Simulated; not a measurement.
**La_Mg (0) in a 72-atom cell of MgF2 (P4_2/mnm)**

Aim: the structure, spin and electronic states of La_Mg in MgF2 (P4_2/mnm) with charge 0. The model is a cell of 72 host atoms with 1 Mg taken out and 1 La put in.

Program: an electronic-structure code. Level of theory: plane-wave PAW DFT, PBEsol; relaxation and single points of a defect supercell. Results are calculated unless marked as measured.

## 1. The starting structure

The cell holds 72 atoms: 23 Mg, 48 F and 1 La. Cell: a = 9.279 Å, b = 9.279 Å, c = 9.191 Å, α = 90.0°, β = 90.0°, γ = 90.0°. It derives from MgF2 (space group P4_2/mnm). Nearest the centre at fractional (0.500, 0.500, 0.667): La68 at 0.00 Å, F15 at 1.99 Å, F71 at 1.99 Å, F28 at 2.00 Å, F54 at 2.00 Å, F34 at 2.00 Å, F48 at 2.00 Å, Mg62 at 3.06 Å.

Structure file:

```xyz
72
Lattice="9.2787 0.0000 0.0000 0.0000 9.2787 0.0000 0.0000 0.0000 9.1909" Properties=species:S:1:pos:R:3 pbc="T T T"
Mg    2.3197    2.3197    1.5318
Mg    0.0000    0.0000    0.0000
F     3.2315    3.2315    0.0000
F     3.7276    0.9118    1.5318
F     1.4079    1.4079    0.0000
F     0.9118    3.7276    1.5318
Mg    2.3197    2.3197    4.5955
Mg    0.0000    0.0000    3.0636
F     3.2315    3.2315    3.0636
F     3.7276    0.9118    4.5955
F     1.4079    1.4079    3.0636
F     0.9118    3.7276    4.5955
Mg    2.3197    2.3197    7.6591
Mg    0.0000    0.0000    6.1273
F     3.2315    3.2315    6.1273
F     3.7276    0.9118    7.6591
F     1.4079    1.4079    6.1273
F     0.9118    3.7276    7.6591
Mg    2.3197    6.9591    1.5318
Mg    0.0000    4.6394    0.0000
F     3.2315    7.8709    0.0000
F     3.7276    5.5512    1.5318
F     1.4079    6.0472    0.0000
F     0.9118    8.3669    1.5318
Mg    2.3197    6.9591    4.5955
Mg    0.0000    4.6394    3.0636
F     3.2315    7.8709    3.0636
F     3.7276    5.5512    4.5955
F     1.4079    6.0472    3.0636
F     0.9118    8.3669    4.5955
Mg    2.3197    6.9591    7.6591
Mg    0.0000    4.6394    6.1273
F     3.2315    7.8709    6.1273
F     3.7276    5.5512    7.6591
F     1.4079    6.0472    6.1273
F     0.9118    8.3669    7.6591
Mg    6.9591    2.3197    1.5318
Mg    4.6394    0.0000    0.0000
F     7.8709    3.2315    0.0000
F     8.3669    0.9118    1.5318
F     6.0472    1.4079    0.0000
F     5.5512    3.7276    1.5318
Mg    6.9591    2.3197    4.5955
Mg    4.6394    0.0000    3.0636
F     7.8709    3.2315    3.0636
F     8.3669    0.9118    4.5955
F     6.0472    1.4079    3.0636
F     5.5512    3.7276    4.5955
Mg    6.9591    2.3197    7.6591
Mg    4.6394    0.0000    6.1273
F     7.8709    3.2315    6.1273
F     8.3669    0.9118    7.6591
F     6.0472    1.4079    6.1273
F     5.5512    3.7276    7.6591
Mg    6.9591    6.9591    1.5318
Mg    4.6394    4.6394    0.0000
F     7.8709    7.8709    0.0000
F     8.3669    5.5512    1.5318
F     6.0472    6.0472    0.0000
F     5.5512    8.3669    1.5318
Mg    6.9591    6.9591    4.5955
Mg    4.6394    4.6394    3.0636
F     7.8709    7.8709    3.0636
F     8.3669    5.5512    4.5955
F     6.0472    6.0472    3.0636
F     5.5512    8.3669    4.5955
Mg    6.9591    6.9591    7.6591
La    4.6394    4.6394    6.1273
F     7.8709    7.8709    6.1273
F     8.3669    5.5512    7.6591
F     6.0472    6.0472    6.1273
F     5.5512    8.3669    7.6591
```

The host's dielectric constants go in as inputs: (2.03, 2.03, 2.06) for the electrons alone, (5.73, 5.73, 4.84) with the ions, from a response run on this crystal (DFPT, PBEsol) at that run's own cell.

The cell's shortest repeat is 9.2 Å.

The total moment is held at 1 μB.

## 2. Relaxation, PBEsol

Each atom starts 0.05 Å or so off its site in a random direction: a symmetric start keeps its symmetry, and would miss off-centre moves and Jahn–Teller distortions. Forces are taken at one point at (¼, ¼, ¼). The electron count is odd, so at least one spin is unpaired; this run locks the moment at 1 μB.

File q0_M1.relax/input.yaml:

```yaml
crystal:
  lattice:
    - [4.63936861, 0.0, 0.0]
    - [0.0, 4.63936861, 0.0]
    - [0.0, 0.0, 3.06364118]
  atoms:
    - { symbol: Mg, position: [0.5, 0.5, 0.5] }
    - { symbol: Mg, position: [0.0, 0.0, 0.0] }
    - { symbol: F, position: [0.69653738, 0.69653738, 0.0] }
    - { symbol: F, position: [0.80346262, 0.19653738, 0.5] }
    - { symbol: F, position: [0.30346262, 0.30346262, 0.0] }
    - { symbol: F, position: [0.19653738, 0.80346262, 0.5] }
  supercell: [2, 2, 3]
  defects: [{ substitution: { at: 67, symbol: La } }]
basis:
  ecutwfc: 420
  xc_grid: 2
hamiltonian:
  xc: pbesol
  pseudopotentials: { kind: paw, paw: { folder: soft_1 }, xc_functional: pbe }
kpoints:
  mp_grid: { grid: [1, 1, 1], shift: [0.25, 0.25, 0.25] }
magnetization:
  spin_polarized: true
  initial_magnetization: 1
  spin_locking: { lock_magnetization: hard }
scf:
  occupations: { method: fixed }
  max_iter: 80
output:
  forces: true
  charged_corrections: { epsilon: [2.03, 2.03, 2.06], static_epsilon: [5.73, 5.73, 4.84] }
relax:
  f_tol: 0.02
  max_steps: 80
  random_displacement: { amplitude: 0.05, seed: 1277 }
checkpoint:
  write: "../q0_M1.relax.run"
  compress: false
  write_wavefunctions: true
  write_every: 100000
```

Launch:

```console
$ dft run input.yaml --threads 4 --pin off --max-ram 7536MiB --backend cpu --events-out ev --progress --plain --runs-dir out
```

Numbers of over 12 decimals in the logs are rounded to 6 here.

The log of the run:

```text
[... repeated set-up lines and file paths are left out, and long positions are rounded to six places ...]
Engine: dft, aarch64-unknown-linux-gnu
Pseudopotentials: kind: paw
Pseudopotential: Mg, paw, valence charge 10, recommended cutoff 420 eV (normal), soft_1/Mg.paw
Pseudopotential: F, paw, valence charge 7, recommended cutoff 420 eV (normal), soft_1/F.paw
Pseudopotential: La, paw, valence charge 11, recommended cutoff 420 eV (normal), soft_1/La.paw
Functional definition: PBEsol
  exchange = pbesol_x
  correlation = pbesol_c
Crystal: 72 atoms, lattice volume = 791.292 Å³
Basis set: ecut = 420 eV, 15483 PW (Γ), exchange–correlation on 128×128×128 points (8 copies of the dense FFT grid, shifted against one another)
Bands: 361, of which v1, the nominal top of the filled ones, is band 289 counted from 1 (288 counted from 0)
Symmetry: 1 space group operations
k-points: 1
Non-local potential: Mg, projectors of the file, l = 0: 3, l = 1: 2, l = 2: 1
Non-local potential: F, projectors of the file, l = 0: 2, l = 1: 2, l = 2: 1
Non-local potential: La, projectors of the file, l = 0: 3, l = 1: 2, l = 2: 2, l = 3: 3
PAW form: soft (Blöchl's): semilocal exchange-correlation on the pseudo side does not see the compensation charge
PAW frozen core: Mg, regenerated for the run's functional, and the local potential with it (the file was generated under x = pbe(κ = 0.804, μ = 0.219515), c = pbe(β = 0.066725))
PAW frozen core: F, regenerated for the run's functional, and the local potential with it (the file was generated under x = pbe(κ = 0.804, μ = 0.219515), c = pbe(β = 0.066725))
PAW frozen core: La, regenerated for the run's functional, and the local potential with it (the file was generated under x = pbe(κ = 0.804, μ = 0.219515), c = pbe(β = 0.066725))
PAW one-centre angular grid: Mg, 110 points (default); XC on 64 Gauss nodes
PAW one-centre angular grid: F, 110 points (default); XC on 64 Gauss nodes
PAW one-centre angular grid: La, 590 points (default); XC on 64 Gauss nodes
Initial density: superposition of atomic densities (chi_scale 0.1, normalization cell, long waves kept (reshape's long-wave potential 0.17 eV rms))
Starting moments: Σ|m| = 1 μB on 72 of 72 sites
Initial wavefunctions: pseudopotential atomic-orbital guess
Functional: x = pbesol(κ = 0.804, μ = 0.123457), c = pbesol(β = 0.046)
SCF iter   1: F=—  HF=-88706.371016 eV  |F-HF|=—  |Δ(HF+E_count)|=         —  Δρ=7.26e-2 (↑7.26e-2 ↓6.22e-2)  dr2=1.38e2  dr2_m=1.19e0  M=1.000 μB ∫|m|=1.102 μB  β_m=0.30  ethr=3.10e-3  ⟨swp⟩=4.0  Hψ=2122  notcnv=0  defer=138
preconditioner: auto → Resta (q_TF=auto, 2.588 Å⁻¹)  ε∞=3.3  [insulator: Δε(μ)=0.319 eV  Ē_g=17.235 eV  n_scr=250 (ndim 8)  ℏωp=26.1 eV  f_vac=0.002  ε∞_Penn≈3.3]
spin=Collinear: Resta preconditioning applied to the charge; magnetization (m = ρ↑ − ρ↓) channel mixes plain (no charge-response kernel on spin).
SCF iter   2: F=—  HF=-88679.248594 eV  |F-HF|=—  |Δ(HF+E_count)|=    2.71e1  Δρ=3.46e-2 (↑3.41e-2 ↓3.46e-2)  dr2=2.84e1  dr2_m=1.08e-1  M=1.000 μB ∫|m|=1.008 μB  β_m=0.36  ethr=3.10e-3  ⟨swp⟩=3.0  Hψ=1317  notcnv=0  defer=138
SCF iter   3: F=—  HF=-88673.606333 eV  |F-HF|=—  |Δ(HF+E_count)|=    5.64e0  Δρ=1.99e-2 (↑1.93e-2 ↓1.99e-2)  dr2=1.11e1  dr2_m=3.24e-2  M=1.000 μB ∫|m|=1.007 μB  β_m=0.57  ethr=3.10e-3  ⟨swp⟩=2.0  Hψ=1211  notcnv=0  defer=137
SCF iter   4: F=—  HF=-88670.914832 eV  |F-HF|=—  |Δ(HF+E_count)|=    2.69e0  Δρ=5.08e-3 (↑5.08e-3 ↓5.05e-3)  dr2=8.87e-1  dr2_m=2.76e-4  M=1.000 μB ∫|m|=1.018 μB  β_m=0.60  ethr=1.92e-3  ⟨swp⟩=2.5  Hψ=1218  notcnv=0  defer=138
SCF iter   5: F=—  HF=-88670.712781 eV  |F-HF|=—  |Δ(HF+E_count)|=   2.02e-1  Δρ=1.83e-3 (↑1.83e-3 ↓1.80e-3)  dr2=8.95e-2  dr2_m=4.50e-4  M=1.000 μB ∫|m|=1.021 μB  β_m=0.69  ethr=1.54e-4  ⟨swp⟩=2.5  Hψ=1027  notcnv=0  defer=139
SCF iter   6: F=—  HF=-88670.727484 eV  |F-HF|=—  |Δ(HF+E_count)|=   1.47e-2  Δρ=6.36e-4 (↑6.36e-4 ↓5.77e-4)  dr2=9.00e-3  dr2_m=1.20e-4  M=1.000 μB ∫|m|=1.022 μB  β_m=0.83  ethr=1.55e-5  ⟨swp⟩=2.0  Hψ=1023  notcnv=0  defer=141
SCF iter   7: F=—  HF=-88670.736383 eV  |F-HF|=—  |Δ(HF+E_count)|=   8.90e-3  Δρ=3.09e-4 (↑3.09e-4 ↓3.03e-4)  dr2=1.66e-3  dr2_m=3.40e-6  M=1.000 μB ∫|m|=1.022 μB  β_m=0.75  ethr=1.56e-6  ⟨swp⟩=2.0  Hψ=1071  notcnv=0  defer=141
SCF iter   8: F=—  HF=-88670.736443 eV  |F-HF|=—  |Δ(HF+E_count)|=   5.98e-5  Δρ=7.12e-5 (↑7.12e-5 ↓6.09e-5)  dr2=1.11e-4  dr2_m=1.27e-6  M=1.000 μB ∫|m|=1.022 μB  β_m=0.87  ethr=2.88e-7  ⟨swp⟩=2.0  Hψ=1012  notcnv=0  defer=141
SCF iter   9: F=—  HF=-88670.736547 eV  |F-HF|=—  |Δ(HF+E_count)|=   1.04e-4  Δρ=3.56e-5 (↑3.56e-5 ↓3.41e-5)  dr2=2.12e-5  dr2_m=1.48e-7  M=1.000 μB ∫|m|=1.022 μB  β_m=0.75  ethr=1.92e-8  ⟨swp⟩=2.0  Hψ=1162  notcnv=0  defer=141
SCF iter  10: F=-88670.736544 eV  HF=-88670.736543 eV  |F-HF|=5.17e-7  |Δ(HF+E_count)|=   3.59e-6  Δρ=7.68e-6 (↑7.33e-6 ↓7.68e-6)  dr2=1.08e-6  dr2_m=1.55e-8  M=1.000 μB ∫|m|=1.022 μB  ethr=1.73e-9  ⟨swp⟩=3.5  Hψ=1849  notcnv=0
SCF 1 converged in 10 iterations: F = -88670.736544 eV  dr2 = 1.08e-6
  greatest PAW one-centre occupation: 1.000 electrons in one spin orbital (limit 2), on the Mg atom at site 0 (counted from 0), in its partial waves of l = 0
relax step   1: F+E_penalty+E_count = -88670.73654362 eV  Δ(F+E_penalty+E_count) = +0.000e0 eV  max|allowed force component| = 7.064e0 eV/Å  Δτ_max = 0.0000 Å  (10 SCF iters, dr2 threshold 1.00e-5 eV, accepted)
[... the SCF cycles and remarks between the steps are left out from here to the last step ...]
relax step   2: F+E_penalty+E_count = -88675.84987615 eV  Δ(F+E_penalty+E_count) = -5.113e0 eV  max|allowed force component| = 2.070e0 eV/Å  Δτ_max = 0.1970 Å  (12 SCF iters, dr2 threshold 1.00e-4 eV, accepted)
relax step   3: F+E_penalty+E_count = -88677.20027590 eV  Δ(F+E_penalty+E_count) = -1.350e0 eV  max|allowed force component| = 4.693e-1 eV/Å  Δτ_max = 0.1584 Å  (39 SCF iters, dr2 threshold 1.00e-4 eV, accepted)
relax step   4: F+E_penalty+E_count = -88677.26032037 eV  Δ(F+E_penalty+E_count) = -6.004e-2 eV  max|allowed force component| = 1.400e-1 eV/Å  Δτ_max = 0.2000 Å  (23 SCF iters, dr2 threshold 1.38e-5 eV, accepted)
relax step   5: F+E_penalty+E_count = -88677.25136860 eV  Δ(F+E_penalty+E_count) = +8.952e-3 eV  max|allowed force component| = 4.516e-1 eV/Å  Δτ_max = 0.2000 Å  (27 SCF iters, dr2 threshold 1.23e-6 eV, rejected (line search))
relax step   6: F+E_penalty+E_count = -88677.29707967 eV  Δ(F+E_penalty+E_count) = -3.676e-2 eV  max|allowed force component| = 9.310e-2 eV/Å  Δτ_max = 0.0973 Å  (14 SCF iters, accepted)
relax step   7: F+E_penalty+E_count = -88677.31582735 eV  Δ(F+E_penalty+E_count) = -1.875e-2 eV  max|allowed force component| = 8.660e-2 eV/Å  Δτ_max = 0.1000 Å  (15 SCF iters, dr2 threshold 7.72e-7 eV, accepted)
relax step   8: F+E_penalty+E_count = -88677.32459120 eV  Δ(F+E_penalty+E_count) = -8.764e-3 eV  max|allowed force component| = 1.560e-2 eV/Å  Δτ_max = 0.0605 Å  (12 SCF iters, dr2 threshold 3.31e-6 eV, accepted)
iter 1 solved again at ethr=2.52e-12 eV; its pass at ethr=3.10e-3 eV (dr2=1.46e-8 eV) is discarded
SCF iter   1: F=—  HF=-88677.324591 eV  |F-HF|=—  |Δ(HF+E_count)|=         —  Δρ=8.68e-7 (↑8.68e-7 ↓4.28e-7)  dr2=1.41e-8  dr2_m=1.01e-9  M=1.000 μB ∫|m|=1.024 μB  β_m=0.30  ethr=2.52e-12  ⟨swp⟩=2.0  Hψ=2115  notcnv=0  defer=130
iter 2 did not close the SCF: its close was put off for a magnetic moment that had not settled (scf_convergence_deferred on its scf_iter line)
SCF iter   2: F=-88677.324591 eV  HF=-88677.324591 eV  |F-HF|=1.63e-8  |Δ(HF+E_count)|=   1.02e-9  Δρ=1.34e-6 (↑1.34e-6 ↓2.61e-7)  dr2=2.22e-8  dr2_m=3.17e-9  M=1.000 μB ∫|m|=1.024 μB  β_m=0.25  ethr=2.45e-12  ⟨swp⟩=3.0  Hψ=1206  notcnv=0
SCF iter   3: F=-88677.324591 eV  HF=-88677.324591 eV  |F-HF|=1.60e-9  |Δ(HF+E_count)|=  6.40e-10  Δρ=5.12e-7 (↑5.12e-7 ↓2.42e-7)  dr2=5.76e-9  dr2_m=3.92e-10  M=1.000 μB ∫|m|=1.024 μB  ethr=2.45e-12  ⟨swp⟩=1.0  Hψ=1572  notcnv=0
SCF 9 converged in 3 iterations: F = -88677.324591 eV  dr2 = 5.76e-9
relax step   9: F+E_penalty+E_count = -88677.32459121 eV  Δ(F+E_penalty+E_count) = -5.573e-9 eV  max|allowed force component| = 1.560e-2 eV/Å  Δτ_max = 0.0000 Å  (3 SCF iters, accepted)
NSCF: frozen V_eff on 1 k-points
the band table was solved once a step of the walk had ended and its energy, with any forces and stress, was formed, with the checks that follow a solve (2935 applications of the Hamiltonian). They found nothing against the state; [...]
SCF converged after 3 iterations
Magnetization: 1.0000 μB (289.0000 up, 288.0000 down)
Absolute magnetization: 1.0251 μB (∫|ρ↑−ρ↓|, with the PAW one-centre terms)
Spin contamination: 0.0002 ħ² per cell (⟨S²⟩ above its minimum at these occupations)
Per-site moments (μB) at R_I (Å): [(0.00259696, 0.816639), (0.00230969, 0.811837), (0.00207952, 0.828257), [... 69 left out ...]
Free energy (F): -88677.324591 eV
Harris-Foulkes:  -88677.324591 eV  (|F-HF|=1.60e-9)
Internal energy: -88677.324591 eV  (E = F + TS)
E sigma→0 (E₀):  -88677.324591 eV
Fermi energy:    10.013045 (↑ 10.013045, ↓ 2.577741) eV
--- Per-component energies (eV) ---
  E_band       = -9407.187598
  E_kinetic    = 11378.848319
  E_local      = -64980.984485  (includes V_loc(G=0)·N_el)
  E_nonlocal   = 8787.506471
  E_hartree    = 22816.581140
  E_xc         = -4427.777208
  E_vxc        = -5680.977071  (∫ρ·V_xc dr)
  E_paw        = -21516.018581  (= ΣΔE_a)
  E_vpaw       = -4544.770489  (= ΣTr[D̂ρ^β])
  E_aug_tail   = 0.029098  (compensation charges beyond the density's cutoff)
  E_ewald      = -40739.069462
  E_core_change = 3.560117  (= ΣΔE_core)
  E_smearing   = -0.000000  (= −TS)
  E_closure    = 0.000000  (closes the sum)
  Σ components = -88677.324591   (vs F -88677.324591, Δ=0.00e0)
--- Forces (eV/Å), atoms counted from 1 ---
  atom   1  Mg    -0.00186276     0.00194698     0.00332956
  atom   2  Mg     0.00211474    -0.00098366     0.00446885
  [... 12 atoms left out ...]
  atom  15  F      0.00331450    -0.00195609    -0.00068095
  [... 12 atoms left out ...]
  atom  28  F     -0.01074493     0.00386805    -0.00899971
  [... 5 atoms left out ...]
  atom  34  F     -0.00452315    -0.00320715     0.00849879
  atom  35  F     -0.01443797     0.00273966    -0.00028065
  [... 12 atoms left out ...]
  atom  48  F      0.00449442    -0.00332118    -0.01153091
  [... 5 atoms left out ...]
  atom  54  F      0.00385792     0.00060001     0.01412385
  [... 1 atom left out ...]
  atom  56  Mg     0.00182862     0.00544469    -0.00000519
  [... 5 atoms left out ...]
  atom  62  Mg     0.00486753     0.00327609    -0.00269333
  [... 5 atoms left out ...]
  atom  68  La    -0.01031988    -0.01559978     0.00020774
  [... 2 atoms left out ...]
  atom  71  F      0.00421741     0.00614908     0.00565024
  [... 1 atom left out ...]
  max |Σ_I F_I| component: 3.96e-5 eV/Å
--- Band table (eV) ---
  k-point 0 ↑: bands = ["-68.0088", "-68.0079", "-67.8544", "-67.8455", [... 353 left out ...] "17.7988", "17.9103", "17.9517", "18.0185"]
  k-point 0 ↓: bands = ["-68.0044", "-68.0035", "-67.8506", "-67.8416", [... 353 left out ...] "17.8547", "17.9732", "18.0070", "18.0687"]
--- Relaxed structure (9 steps of the walk, 8 accepted, 0 SCFs on fresh bases) ---
  F+E_penalty+E_count = -88677.32459121 eV   max|allowed force component| = 1.560e-2 eV/Å
  atoms:
    - { symbol: Mg, position: [0.252735, 0.249733, 0.165786] }
    - { symbol: Mg, position: [-0.002480, 0.002077, 0.001848] }
    [... 12 atoms left out ...]
    - { symbol: F, position: [0.345145, 0.319029, 0.664844] }
    [... 12 atoms left out ...]
    - { symbol: F, position: [0.385173, 0.614507, 0.449738] }
    [... 5 atoms left out ...]
    - { symbol: F, position: [0.390390, 0.620064, 0.882793] }
    - { symbol: F, position: [0.176838, 0.637162, 0.666524] }
    [... 12 atoms left out ...]
    - { symbol: F, position: [0.597405, 0.401937, 0.487928] }
    [... 5 atoms left out ...]
    - { symbol: F, position: [0.597942, 0.402340, 0.844521] }
    [... 1 atom left out ...]
    - { symbol: Mg, position: [0.504117, 0.496527, 0.011220] }
    [... 5 atoms left out ...]
    - { symbol: Mg, position: [0.503534, 0.495841, 0.321216] }
    [... 5 atoms left out ...]
    - { symbol: La, position: [0.463633, 0.533451, 0.666427] }
    [... 2 atoms left out ...]
    - { symbol: F, position: [0.678844, 0.652938, 0.667129] }
    [... 1 atom left out ...]
```

Run time: 7.8 min. Hardware: 4 threads of Arm Neoverse V1, shared host; peak memory 3.2 GiB.

The steps of the relaxation:

```tsv
step	energy less that of the first step (eV)	largest force component (eV/Å)
1	0.0000	7.0635
2	-5.1133	2.0704
3	-6.4637	0.4693
4	-6.5238	0.1400
5	-6.5148	0.4516
6	-6.5605	0.0931
7	-6.5793	0.0866
8	-6.5880	0.0156
9	-6.5880	0.0156
```

Relaxation step 5 was tried and not accepted.

The atoms that moved most (Å, from the sites as typed, ahead of the random displacement, the mean shift of all atoms taken out):

```tsv
atom	dx	dy	dz	length
F34	-0.101	0.200	0.459	0.511
F28	-0.150	0.148	-0.457	0.503
La68	-0.334	0.308	0.003	0.454
F15	-0.025	-0.274	-0.012	0.275
F35	0.237	-0.137	0.003	0.274
F71	0.255	0.009	0.009	0.256
F33	0.107	-0.193	-0.003	0.220
Mg31	-0.105	0.123	0.085	0.183
```

The largest force component ends at 0.0156 eV/Å, within the tolerance of 0.02 eV/Å. The energy fell by 6.59 eV, counted from the randomly displaced start.

Neighbours of La68 at the end:

```tsv
atom	distance (Å)
F28	2.250
F34	2.250
F15	2.273
F71	2.284
F54	2.390
F48	2.392
F35	2.830
F33	2.897
```

(Continued in part 2 of 2.)

[Logs are printed without paths, hosts, clocks, repeated set-up lines and the standing remarks that a program may print on its own settings, such as how far it seeks lower states.]

[Hosts, paths, dates, database ids (printed as entryN), source tags and the programs' standing remarks are cut or masked in the printed files.]

[A defect's name tells the site on which it was built; relaxed atoms can leave that site.]

[For some hosts the program warned that the k-mesh of the response run may be too coarse for force constants and the static dielectric constant; such warnings are not shown here.]
